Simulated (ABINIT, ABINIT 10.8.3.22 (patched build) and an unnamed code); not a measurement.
## Do two plane-wave codes agree on AlN (F-43m)?

Wanted: a cross-check of GW on AlN (F-43m) between programs and kinds of potentials.

Method: PBE and many-body steps on it, plane waves, in ABINIT 10.8.3.22 (patched build) and the unnamed code.

## Step 1: The starting structure

The structure is cubic, space group F-43m (No. 216). The conventional cell has a = 4.368 Å, b = 4.368 Å, c = 4.368 Å, α = 90.00°, β = 90.00°, γ = 90.00°. Nearest to Al lie 4 N at 1.89 Å. Nearest to N lie 4 Al at 1.89 Å. Farther neighbours and most contacts between anions are not listed.

The cell and positions are those that the Materials Project relaxed with its own functionals (PBE, PBE+U or r2SCAN), kept fixed. This is not the form that AlN usually takes at ambient conditions.

## Step 2: Empty states on the mesh, 6×6×6 mesh, 72 bands

This step: ABINIT 10.8.3.22 (patched build); DFT, PBE, plane waves, norm-conserving pseudopotentials.

The sums over transitions need many empty states on a uniform mesh; this step solves for them.

Contents of run.abi:

```
acell 3*1.0 Angstrom
rprim 
  -0.000000000000 2.183993559600 2.183993559600
  2.183993559600 -0.000000000000 2.183993559600
  2.183993559600 2.183993559600 -0.000000000000
ntypat 2
znucl 13 7
natom 2
typat 1 2
xred 
  0.000000000000 0.000000000000 0.000000000000
  0.750000000000 0.750000000000 0.750000000000
pp_dirpath "pseudos"
pseudos "Al.upf, N.upf"
ecut 36
ngkpt 6 6 6
nshiftk 1
shiftk 0 0 0
kptopt 1
chksymbreak 0
iscf -2
irdden 1
istwfk *1
nband 72
nbdbuf 6
tolwfr 1e-09
nstep 60
prtvol 0
indata_prefix "in"
outdata_prefix "out"
tmpdata_prefix "tmp"
```

Run with:

```console
$ abinit run.abi > log
```

Numbers of over 12 decimals in the logs are rounded to 6 here.

Log:

```text
.Version 10.8.3.22 of ABINIT. v10.8.2 released Aug 2026.

 Symmetries : space group F-4 3 m (#216); Bravais cF (face-center cubic)
[... echo of the input left out ...]
== DATASET  1 ==================================================================
-   mpi_nproc: 1, omp_nthreads: -1 (-1 if OMP is not activated)

--- !DatasetInfo
iteration_state: {dtset: 1, }
dimensions: {natom: 2, nkpt: 16, mband: 72, nsppol: 1, nspinor: 1, nspden: 1, mpw: 1464, }
cutoff_energies: {ecut:  36.0, pawecutdg:  -1.0, }
[...]
3.32521    3.32521    4.00716    4.00716    4.00716    4.01306    4.14161    4.14161
   4.40198    4.40198    4.40198    4.50451    4.67969    4.68073    4.69915    4.69915
 prteigrs : prtvol=0 or 1, do not print more k-points.

== END DATASET(S) ==============================================================
================================================================================

 -outvars: echo values of variables after computation  --------
            nband          72
             nkpt          16
          spgroup         216
 [... the other variables as echoed above ...]

 Calculation completed.
```

The job ended after 38 s (1 MPI rank of Intel Xeon Platinum 8259CL at 2.50GHz (Skylake/Cascade Lake), shared host; peak memory 0.08 GiB).

This step gave:

| Item | Value |
| --- | --- |
| gap | 3.325 eV |
| k of the valence top | 0, 0, 0 |
| k of the conduction bottom | 0.5, 0.5, 0 |
| least direct gap | 4.192 eV |
| k points computed | 16 |
| lowest point of the top converged band, above the valence top | 106.1802 eV |

On this mesh the gap is 3.325 eV.

The density comes from a self-consistent run that is not shown.

## Step 3: Screening, 6×6×6 mesh, 29 bands, screening to 141.5 eV

The RPA dielectric matrix is built and inverted for each q.

This step: RPA screening on PBE, plane waves, norm-conserving pseudopotentials.

run.abi: that of step 2 with these lines changed.

```diff
@@ -20,10 +20,11 @@
 chksymbreak 0
-iscf -2
-irdden 1
 istwfk *1
-nband 72
-nbdbuf 6
-tolwfr 1e-09
-nstep 60
-prtvol 0
+occopt 1
+irdwfk 1
+optdriver 3
+nband 29
+ecuteps 5.2
+inclvkb 2
+awtr 1
+symchi 1
 indata_prefix "in"
```

Run with:

```console
$ abinit run.abi > log
```

Log:

```text
.Version 10.8.3.22 of ABINIT. v10.8.2 released Aug 2026.

 Symmetries : space group F-4 3 m (#216); Bravais cF (face-center cubic)
[... echo of the input left out ...]
== DATASET  1 ==================================================================
-   mpi_nproc: 1, omp_nthreads: -1 (-1 if OMP is not activated)

--- !DatasetInfo
iteration_state: {dtset: 1, }
dimensions: {natom: 2, nkpt: 16, mband: 29, nsppol: 1, nspinor: 1, nspden: 1, mpw: 1464, }
cutoff_energies: {ecut:  36.0, pawecutdg:  -1.0, }
electrons: {nelect:   8.00000000E+00, charge:   0.00000000E+00, occopt:   1.00000000E+00, tsmear:   1.00000000E-02, }

 SCREENING: Calculation of the susceptibility and dielectric matrices

 Based on a program developped by R.W. Godby, V. Olevano, G. Onida, and L. Reining.
 Incorporated in ABINIT by V. Olevano, G.-M. Rignanese, and M. Torrent.
.Using double precision arithmetic ; gwpc =  8

[... cell and pseudopotentials left out ...]
--------------------------------------------------------------------------------

 ==== K-mesh for the wavefunctions ====
 Number of points in the irreducible wedge :    16
[... list of points left out ...]
 Together with 24 symmetry operations and time-reversal symmetry
 yields   216 points in the full Brillouin Zone.

 ==== Q-mesh for the screening function ====
 Number of points in the irreducible wedge :    16
[... list of points left out ...]
 Together with 24 symmetry operations and time-reversal symmetry
 yields   216 points in the full Brillouin Zone.

 setmesh: FFT mesh size selected  =    24x   24x   24
          total number of points  =        13824

 vcoul_init : cutoff-mode = AUXILIARY_FUNCTION
 q-points for optical limit:   1
     1)      0.000010    0.000020    0.000030

- screening: taking advantage of time-reversal symmetry
- Maximum band index for partially occupied states nbvw = 4
- Remaining bands to be divided among processors   nbcw = 25
- Number of bands treated by each node ~25

 Number of electrons calculated from density =    8.0000; Expected =    8.0000
 average of density, n =  0.056900
 r_s =    1.6129
 omega_plasma =   23.0097 [eV]

 calculating chi0 at frequencies [eV] :
  1    0.000000E+00    0.000000E+00
  2    0.000000E+00    2.300966E+01

--------------------------------------------------------------------------------
  q-point number  1        q = ( 0.000000, 0.000000, 0.000000) [r.l.u.]
--------------------------------------------------------------------------------
[... chi0 elements left out ...]
 For q-point:  0.000010 0.000020 0.000030
  dielectric constant =   4.3687
  dielectric constant without local fields =   4.7931

  Average fulfillment of the sum rule on Im[epsilon] for q-point    1 :     55.30  [%]
[... wings left out ...]
  q-point number  2        q = ( 0.166667, 0.000000, 0.000000) [r.l.u.]
--------------------------------------------------------------------------------
[... chi0 elements left out ...]
  Average fulfillment of the sum rule on Im[epsilon] for q-point    2 :     82.16  [%]

 [... 14 further q-points ...]
```

It took 31 s on 1 MPI rank; peak memory 0.18 GiB.

Numbers from this step:

```yaml
eps_infinity_with_local_fields_on_this_mesh_along_the_program_s_q_direction: 4.369
the_same_without_local_fields: 4.793
plasma_frequency: 23.01 eV
plane_waves_in_the_screening_matrix: 65
```

Local fields lower ε∞ by 9 %.

## Step 4: ABINIT, norm-conserving, Godby-Needs plasmon pole

The self-energy is evaluated for the states that the input lists, and the levels follow from it, in one-shot runs by the linearised quasiparticle equation.

This step: G0W0 on PBE, plane waves, norm-conserving pseudopotentials.

run.abi: that of step 3 with these lines changed.

```diff
@@ -23,8 +23,17 @@
 irdwfk 1
-optdriver 3
+optdriver 4
 nband 29
+gwcalctyp 0
+ecutsigx 36
+symsigma 1
+nkptgw 2
+kptgw 
+  0.0000000000 0.0000000000 0.0000000000
+  0.5000000000 0.5000000000 0.0000000000
+bdgw 
+  2 8
+  3 6
 ecuteps 5.2
-inclvkb 2
-awtr 1
-symchi 1
+irdscr 1
+ppmodel 1
 indata_prefix "in"
```

Run with:

```console
$ abinit run.abi > log
```

Log:

```text
.Version 10.8.3.22 of ABINIT. v10.8.2 released Aug 2026.

 Symmetries : space group F-4 3 m (#216); Bravais cF (face-center cubic)
[... echo of the input left out ...]
== DATASET  1 ==================================================================
-   mpi_nproc: 1, omp_nthreads: -1 (-1 if OMP is not activated)

--- !DatasetInfo
iteration_state: {dtset: 1, }
dimensions: {natom: 2, nkpt: 16, mband: 29, nsppol: 1, nspinor: 1, nspden: 1, mpw: 1464, }
cutoff_energies: {ecut:  36.0, pawecutdg:  -1.0, }
electrons: {nelect:   8.00000000E+00, charge:   0.00000000E+00, occopt:   1.00000000E+00, tsmear:   1.00000000E-02, }

 SIGMA: Calculation of the GW corrections

 Based on a program developped by R.W. Godby, V. Olevano, G. Onida, and L. Reining.
 Incorporated in ABINIT by V. Olevano, G.-M. Rignanese, and M. Torrent.
.Using double precision arithmetic ; gwpc =  8

[... cell and pseudopotentials left out ...]
--------------------------------------------------------------------------------

 ==== K-mesh for the wavefunctions ====
 Number of points in the irreducible wedge :    16
[... list of points left out ...]
 Together with 24 symmetry operations and time-reversal symmetry
 yields   216 points in the full Brillouin Zone.

 ==== Q-mesh for screening function ====
 Number of points in the irreducible wedge :    16
[... list of points left out ...]
 Together with 24 symmetry operations and time-reversal symmetry
 yields   216 points in the full Brillouin Zone.

 vcoul_init : cutoff-mode = AUXILIARY_FUNCTION
 q-points for optical limit:   1
     1)      0.000010    0.000020    0.000030
 setmesh: FFT mesh size selected  =    32x   32x   32
          total number of points  =        32768

 Number of electrons calculated from density =    8.0000; Expected =    8.0000
 average of density, n =  0.056900
 r_s =    1.6129
 omega_plasma =   23.0097 [eV]

 === KS Band Gaps ===
  >>>> For spin  1
   Minimum direct gap =   4.1921 [eV], located at k-point      :   0.0000  0.0000  0.0000
   Fundamental gap    =   3.3248 [eV], Top of valence bands at :   0.0000  0.0000  0.0000
                                       Bottom of conduction at :   0.5000  0.5000  0.0000
 SIGMA fundamental parameters:
 PLASMON POLE MODEL  1
 number of plane-waves for SigmaX                 1459
 number of plane-waves for SigmaC and W             65
 number of plane-waves for wavefunctions          1459
 number of bands                                    29
 number of independent spin polarizations            1
 number of spinorial components                      1
 number of k-points in IBZ                          16
 number of q-points in IBZ                          16
 number of symmetry operations                      24
 number of k-points in BZ                          216
 number of q-points in BZ                          216
 number of frequencies for dSigma/dE                 9
 frequency step for dSigma/dE [eV]                0.25
 number of omega for Sigma on real axis              0
 max omega for Sigma on real axis  [eV]           0.00
 zcut for avoiding poles [eV]                     0.10

 EPSILON^-1 parameters (SCR file):
 dimension of the eps^-1 matrix on file             65
 dimension of the eps^-1 matrix used                65
 number of plane-waves for wavefunctions          1459
 number of bands                                    29
 number of q-points in IBZ                          16
 number of frequencies                               2
 number of real frequencies                          1
 number of imag frequencies                          1

 matrix elements of self-energy operator (all in [eV])

 Perturbative Calculation

--- !SelfEnergy_ee
iteration_state: {dtset: 1, }
kpoint     : [   0.000,    0.000,    0.000, ]
spin       : 1
KS_gap     :    4.192
QP_gap     :    5.440
Delta_QP_KS:    1.248
data: !SigmaeeData |
     Band     E0 <VxcDFT>   SigX SigC(E0)      Z dSigC/dE  Sig(E)    E-E0       E
        2   5.159 -16.959 -20.996   3.530   0.791  -0.264 -17.360  -0.400   4.758
        3   5.159 -16.959 -20.996   3.530   0.791  -0.264 -17.360  -0.400   4.758
        4   5.159 -16.959 -20.996   3.530   0.791  -0.264 -17.360  -0.400   4.758
        5   9.351 -12.531  -8.056  -3.441   0.820  -0.220 -11.683   0.848  10.199
        6  17.748  -9.892  -4.092  -4.673   0.816  -0.226  -8.972   0.920  18.668
        7  17.748  -9.892  -4.092  -4.673   0.816  -0.226  -8.972   0.920  18.668
        8  17.748  -9.892  -4.092  -4.673   0.816  -0.226  -8.972   0.920  18.668

--- !SelfEnergy_ee
iteration_state: {dtset: 1, }
kpoint     : [   0.500,    0.500,    0.000, ]
spin       : 1
KS_gap     :    5.100
QP_gap     :    6.411
Delta_QP_KS:    1.311
data: !SigmaeeData |
     Band     E0 <VxcDFT>   SigX SigC(E0)      Z dSigC/dE  Sig(E)    E-E0       E
        3   3.383 -15.432 -20.146   3.746   0.786  -0.271 -16.193  -0.761   2.622
        4   3.383 -15.432 -20.146   3.746   0.786  -0.271 -16.193  -0.761   2.622
        5   8.483  -9.206  -5.016  -3.532   0.837  -0.195  -8.656   0.550   9.033
        6  13.810  -9.461  -4.383  -4.062   0.839  -0.192  -8.608   0.852  14.663

== END DATASET(S) ==============================================================
================================================================================

 -outvars: echo values of variables after computation  --------
           etotal      0.0000000000E+00
            nband          29
             nkpt          16
          spgroup         216
 [... the other variables as echoed above ...]

 Calculation completed.
```

Elapsed: 5.6 s, on 1 MPI rank; peak memory 0.18 GiB.

This step gave:

| Item | Value |
| --- | --- |
| G0W0 gap on the points computed | 4.275 eV |
| starting gap on the mesh | 3.325 eV |
| k of the valence top | 0, 0, 0 |
| k of the conduction bottom | 0.5, 0.5, 0 |
| Z at the valence top | 0.791 |
| Z at the conduction bottom | 0.837 |
| least direct G0W0 gap on the computed points | 5.441 eV |

The gap on the mesh goes from 3.32 eV to 4.27 eV, a correction of +0.95 eV.

## Step 5: Screening, 6×6×6 mesh, 29 bands, screening to 141.5 eV

This step: RPA screening on PBE, plane waves, norm-conserving pseudopotentials.

run.abi: that of step 4 with these lines changed.

```diff
@@ -23,17 +23,14 @@
 irdwfk 1
-optdriver 4
+optdriver 3
 nband 29
-gwcalctyp 0
-ecutsigx 36
-symsigma 1
-nkptgw 2
-kptgw 
-  0.0000000000 0.0000000000 0.0000000000
-  0.5000000000 0.5000000000 0.0000000000
-bdgw 
-  2 8
-  3 6
 ecuteps 5.2
-irdscr 1
-ppmodel 1
+inclvkb 2
+awtr 1
+symchi 1
+gwcalctyp 2
+nfreqre 16
+freqremax 40 eV
+nfreqim 8
+spmeth 1
+nomegasf 120
 indata_prefix "in"
```

Run with:

```console
$ abinit run.abi > log
```

Log:

```text
.Version 10.8.3.22 of ABINIT. v10.8.2 released Aug 2026.

 Symmetries : space group F-4 3 m (#216); Bravais cF (face-center cubic)
[... echo of the input left out ...]
== DATASET  1 ==================================================================
-   mpi_nproc: 1, omp_nthreads: -1 (-1 if OMP is not activated)

--- !DatasetInfo
iteration_state: {dtset: 1, }
dimensions: {natom: 2, nkpt: 16, mband: 29, nsppol: 1, nspinor: 1, nspden: 1, mpw: 1464, }
cutoff_energies: {ecut:  36.0, pawecutdg:  -1.0, }
electrons: {nelect:   8.00000000E+00, charge:   0.00000000E+00, occopt:   1.00000000E+00, tsmear:   1.00000000E-02, }

 SCREENING: Calculation of the susceptibility and dielectric matrices

 Based on a program developped by R.W. Godby, V. Olevano, G. Onida, and L. Reining.
 Incorporated in ABINIT by V. Olevano, G.-M. Rignanese, and M. Torrent.
.Using double precision arithmetic ; gwpc =  8

[... cell and pseudopotentials left out ...]
--------------------------------------------------------------------------------

 ==== K-mesh for the wavefunctions ====
 Number of points in the irreducible wedge :    16
[... list of points left out ...]
 Together with 24 symmetry operations and time-reversal symmetry
 yields   216 points in the full Brillouin Zone.

 ==== Q-mesh for the screening function ====
 Number of points in the irreducible wedge :    16
[... list of points left out ...]
 Together with 24 symmetry operations and time-reversal symmetry
 yields   216 points in the full Brillouin Zone.

 setmesh: FFT mesh size selected  =    24x   24x   24
          total number of points  =        13824

 vcoul_init : cutoff-mode = AUXILIARY_FUNCTION
 q-points for optical limit:   1
     1)      0.000010    0.000020    0.000030

- screening: taking advantage of time-reversal symmetry
- Maximum band index for partially occupied states nbvw = 4
- Remaining bands to be divided among processors   nbcw = 25
- Number of bands treated by each node ~25

 Number of electrons calculated from density =    8.0000; Expected =    8.0000
 average of density, n =  0.056900
 r_s =    1.6129
 omega_plasma =   23.0097 [eV]

 calculating chi0 at frequencies [eV] :
  1    0.000000E+00    0.000000E+00
  2    2.666667E+00    0.000000E+00
  3    5.333333E+00    0.000000E+00
[...]
23    0.000000E+00    5.860161E+01
 24    0.000000E+00    8.251170E+01

--------------------------------------------------------------------------------
  q-point number  1        q = ( 0.000000, 0.000000, 0.000000) [r.l.u.]
--------------------------------------------------------------------------------
[... chi0 elements left out ...]
  [... further frequencies ...]

 No. of calculated frequencies >  15, stop printing
 For q-point:  0.000010 0.000020 0.000030
  dielectric constant =   4.3753
  dielectric constant without local fields =   4.8009

  Average fulfillment of the sum rule on Im[epsilon] for q-point    1 :     55.30  [%]
[... wings left out ...]
  q-point number  2        q = ( 0.166667, 0.000000, 0.000000) [r.l.u.]
--------------------------------------------------------------------------------
[... chi0 elements left out ...]
  [... further frequencies ...]

 No. of calculated frequencies >  15, stop printing
  Average fulfillment of the sum rule on Im[epsilon] for q-point    2 :     82.16  [%]

 [... 14 further q-points ...]
```

Elapsed: 33 s, on 1 MPI rank; peak memory 0.19 GiB.

Numbers from this step:

| Property | Result |
| --- | --- |
| ε∞ with local fields, on this mesh, along the program's q direction | 4.375 |
| the same without local fields | 4.801 |
| plasma frequency | 23.01 eV |
| plane waves in the screening matrix | 65 |

[end of part 1 of 2]

[Paths, hosts, dates, memory and timing lines, banners, echoed tables and standing remarks are left out of the program output.]

[Logs are printed without paths, hosts, clocks, repeated set-up lines and the standing remarks that a program may print on its own settings, such as how far it seeks lower states.]

[Runs of the session that timed out or met a known fault of the program may be left out.]

[Hosts, paths, dates, database ids (printed as entryN), source tags and the programs' standing remarks are cut or masked in the printed files.]

[G0W0 gaps are taken among the corrected bands and points alone; a level outside them can change the order at an edge.]

[Where the unnamed code stands beside ABINIT at settings called matched, ABINIT's density can come from a denser mesh and the files from another edition; pairs whose starting gaps differed by over 0.03 eV were left out, so agreement reads better than it is.]
